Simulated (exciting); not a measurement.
# Spin–orbit splitting of the Si 2p core level from a screened hydrogenic formula fixed on P and S

A Si 2p photoemission spectrum is a sum of doublets, one for each chemical environment of the silicon. If the spacing within a doublet is wrong, a fit can make up the difference with a component that isn't there. I want a hand estimate of that spacing, and of where the two lines sit about their centre of gravity, to judge both the value used in fits and the one from an all-electron calculation.

## From the coupling to two levels

I start from the spin–orbit term for an electron in a central potential energy $V(r)$, with $\mathbf l$ and $\mathbf s$ in units of $\hbar$:

$$H_{so}=\xi\,\mathbf l\cdot\mathbf s,\qquad \xi=\frac{\hbar^2}{2m^2c^2}\left\langle\frac1r\frac{dV}{dr}\right\rangle .$$

First order is enough, because the splitting is tiny beside the distance to other shells. Squaring $\mathbf j=\mathbf l+\mathbf s$ gives

$$\mathbf l\cdot\mathbf s=\tfrac12\left[j(j+1)-l(l+1)-\tfrac34\right],$$

which is $l/2$ for $j=l+\tfrac12$ and $-(l+1)/2$ for $j=l-\tfrac12$. The levels are therefore $\Delta=\xi(l+\tfrac12)$ apart. Weighted by their $2j+1$ states, the shifts add up to

$$(2l+2)\frac l2-2l\,\frac{l+1}{2}=0,$$

so the centre of gravity stays put.

## The radial integral

I now replace the real potential by the Coulomb field of a single charge $Z^*=Z-\sigma$, and use the 2p orbital of that same field:

$$R_{21}^2=\frac1{24}\left(\frac{Z^*}{a_B}\right)^5r^2e^{-Z^*r/a_B}.$$

Since $(1/r)\,dV/dr=Z^*e^2/(4\pi\varepsilon_0r^3)$, I need

$$\langle r^{-3}\rangle=\frac1{24}\left(\frac{Z^*}{a_B}\right)^5\int_0^\infty r\,e^{-Z^*r/a_B}\,dr=\frac{Z^{*3}}{24\,a_B^3}.$$

The 24 is the 2p value of the general hydrogenic factor $n^3l(l+\tfrac12)(l+1)$. The integrand peaks at $a_B/Z^*$, a quarter of the radius at which the 2p charge density $r^2R_{21}^2$ peaks. Few electrons lie inside that distance, so $\sigma$ should be smaller here than the screening that fixes the binding energy.

With $e^2/4\pi\varepsilon_0=\alpha\hbar c$, $a_B=\hbar/(\alpha mc)$ and $\mathrm{Ry}=\alpha^2mc^2/2$,

$$\xi=\frac{\alpha^2\,\mathrm{Ry}\,Z^{*4}}{n^3l(l+\frac12)(l+1)},\qquad \Delta=K(Z-\sigma)^4,\qquad K=\frac{\alpha^2\,\mathrm{Ry}}{n^3l(l+1)} .$$

## Fixing the screening

I take $\sigma$ from the neighbours P and S, whose doublets come from computed Dirac core levels. The starting structures were taken from the Crystallography Open Database.

| quantity | symbol | value | unit | origin |
| --- | --- | --- | --- | --- |
| principal quantum number | $n$ | 2 | – | label of the shell |
| orbital quantum number | $l$ | 1 | – | label of the shell |
| atomic number of Si | $Z$ | 14 | – | periodic table |
| atomic number of P | $Z_a$ | 15 | – | periodic table |
| 2p spin-orbit splitting of P from the Dirac core levels of an all-electron ground-state calculation on NbPSe | $\Delta_a$ | 0.910 | eV | computed [1] |
| atomic number of S | $Z_b$ | 16 | – | periodic table |
| 2p spin-orbit splitting of S from the Dirac core levels of an all-electron ground-state calculation on CdS | $\Delta_b$ | 1.27 | eV | computed [2] |

[1] Computed: exciting, all-electron LAPW+lo DFT, LDA, ZORA valence, Dirac core, self-consistent field.

[2] Computed: exciting, all-electron LAPW+lo DFT, PBE, ZORA valence, Dirac core, self-consistent field.

Constants: $hc$ = 1239.8 eV nm; $e^2/4\pi\varepsilon_0$ = 14.4 eV Å; $\mathrm{Ry}$ = 13.606 eV.

With $hc$ converted to eV Å by a factor of 10,

$$\alpha=\frac{2\pi\times14.4}{1239.8\times10}=0.007298,$$

$$K=\frac{0.007298^2\times13.606\ \text{eV}}{2^3\times1\times2}=4.529\times10^{-5}\ \text{eV}.$$

Solving $\Delta=K(Z-\sigma)^4$ for the screening gives

$$\sigma_a=15-\left(\frac{0.910}{4.529\times10^{-5}}\right)^{1/4}=3.094\quad\text{(P)},$$

$$\sigma_b=16-\left(\frac{1.27}{4.529\times10^{-5}}\right)^{1/4}=3.060\quad\text{(S)}.$$

## Silicon

The simplest choice is to keep the screening of P, the nearer element:

$$\Delta^{(1)}=4.529\times10^{-5}\ \text{eV}\times(14-3.094)^4=0.641\ \text{eV}.$$

Some drift of $\sigma$ is to be expected, since the shell contracts with $Z$ and outer electrons penetrate it. I let $\sigma$ run linearly through the two neighbours, which for Si is an extrapolation:

$$\sigma(14)=3.094+(3.060-3.094)\times\frac{14-15}{16-15}=3.128,$$

$$\Delta^{(2)}=4.529\times10^{-5}\ \text{eV}\times(14-3.128)^4=0.633\ \text{eV}.$$

A linear $\sigma$ makes $\Delta^{1/4}$ linear in $Z$, so this second estimate amounts to

$$\Delta_{\text{Si}}^{1/4}=2\Delta_a^{1/4}-\Delta_b^{1/4}.$$

$K$ has dropped out. The result tests the fourth-root rule between neighbours, not the absolute strength of the coupling. The P doublet enters with double weight: an error of 1% in it moves the Si result by about 2%.

For the line positions I use the second estimate:

$$\xi=\frac{0.633\ \text{eV}}{1.5}=0.422\ \text{eV}.$$

The $j=\tfrac32$ electron level is raised, so removing an electron from it costs less. Measured in binding energy from the centre of gravity,

$$\delta_+=-\frac{0.422\ \text{eV}\times1}{2}=-0.211\ \text{eV}\quad(2p_{3/2}),$$

$$\delta_-=+\frac{0.422\ \text{eV}\times2}{2}=+0.422\ \text{eV}\quad(2p_{1/2}).$$

If both lines have the same radial transition strength, their areas follow the number of states, $I_+/I_-=(l+1)/l=2.00$. The stronger line is the one at lower binding energy and lies closer to the centre.

## What the comparison says

| quantity | this estimate | held against | unit | estimate less reference |
| --- | --- | --- | --- | --- |
| splitting, two-element screening, against measurement (Si 2p core level 2p1/2-2p3/2 splitting from peak fit) | 0.633 | 0.60 (a) | eV | +0.033 (+5.5 %) |
| splitting, two-element screening, against measurement (Si 2p core-level doublet splitting) | 0.633 | 0.60 (b) | eV | +0.033 (+5.5 %) |
| splitting, one-element screening, against the same measurement | 0.641 | 0.60 (a) | eV | +0.041 (+6.8 %) |
| splitting, against the relativistic core of a calculation on SiC | 0.633 | 0.650 (c) | eV | −0.017 (−2.6 %) |

(a) Measured: "Formation and stability of a two-dimensional nickel silicide on Ni (111) an Auger, LEED, STM, and high-resolution photoemission Study" (2013, arXiv:1303.4631); 300 K; synchrotron photoemission, line-shape fit; 1 ML Si on Ni(111), before and after annealing at 400 C; Best-fit line-shape parameter shared by all components, possibly constrained in the fit; not an independently resolved splitting.

(b) Measured: "Controlling the Polarity of the Molecular Beam Epitaxy Grown In-Bi Atomic Film on the Si(111) Surface" (2019, PubMed Central 6345972); synchrotron core-level photoemission, line-shape fit; In/Bi covered Si(111); line-shape fit parameter common to all spectra; may have been constrained in the fit.

(c) Full calculation, as in [2].

The fuller calculation, the Dirac core of Si in SiC with the PBE functional, lies 0.017 eV above my two-element estimate and 0.009 eV above the one-element estimate. It looks as if the drift correction went the wrong way, but the numbers aren't sharp enough to say so. The computed core levels are listed to 0.01 eV, so each doublet, a difference of two levels, can be off by up to 0.01 eV.

For P that is about 1%, enough to shift $\sigma_a$ by about 0.03, nearly the whole apparent drift between P and S. Through the double weight it moves the Si result by about 2%. With the rounding of the S and Si doublets added, the whole gap to the SiC calculation can be rounding. P was also computed with LDA, while S and Si come from PBE, but any effect of that mismatch can't be separated from the rounding here. Deciding would take core levels with more digits and a PBE value for P.

The measured 0.60 eV comes from line-shape fits to synchrotron spectra, one of nickel silicide on Ni(111) at 300 K and one of Si(111) covered with In and Bi. In both, the splitting is a shared parameter that may have been constrained, so their agreement is weak evidence for its exact value. Taken as it stands, it is 0.033 eV below my estimate and 0.05 eV below the SiC calculation. That the estimate comes nearer to it than the fuller calculation is no merit of the formula, since the two agree within rounding.

The estimate therefore supports the calculated splitting as consistent with its neighbours, but gives no ground for replacing the 0.60 eV used in fits: it takes its screening from computed cores and would inherit any excess they share. Relaxation around the core hole has the wrong sign to explain such an excess: the hole reduces the screening and would widen the doublet. The magnetic interaction between electrons, absent from a Dirac equation in a mean central potential, has the right sign, because the other core electrons weaken the coupling felt by the 2p spin. I'd expect it to amount to a few per cent in so light an atom, enough to matter here, but that size is a conjecture.

Wall times in the study that this comes from, which may hold more runs than are used here (exciting, SCF), on shared hosts:

| level | formula | atoms | k-mesh | hardware | wall time |
| --- | --- | --- | --- | --- | --- |
| LDA, LAPW | NbPSe | 6 | 3×4×4 | 2 MPI ranks of Arm Neoverse V1 | 3 min |
| PBE, LAPW | CdS | 2 | 4×4×4 | 4 MPI ranks of Arm Neoverse V2 | 46 s |
| PBE, LAPW | SiC | 2 | 6×6×6 | 4 MPI ranks of Arm Neoverse V1 | 14 s |
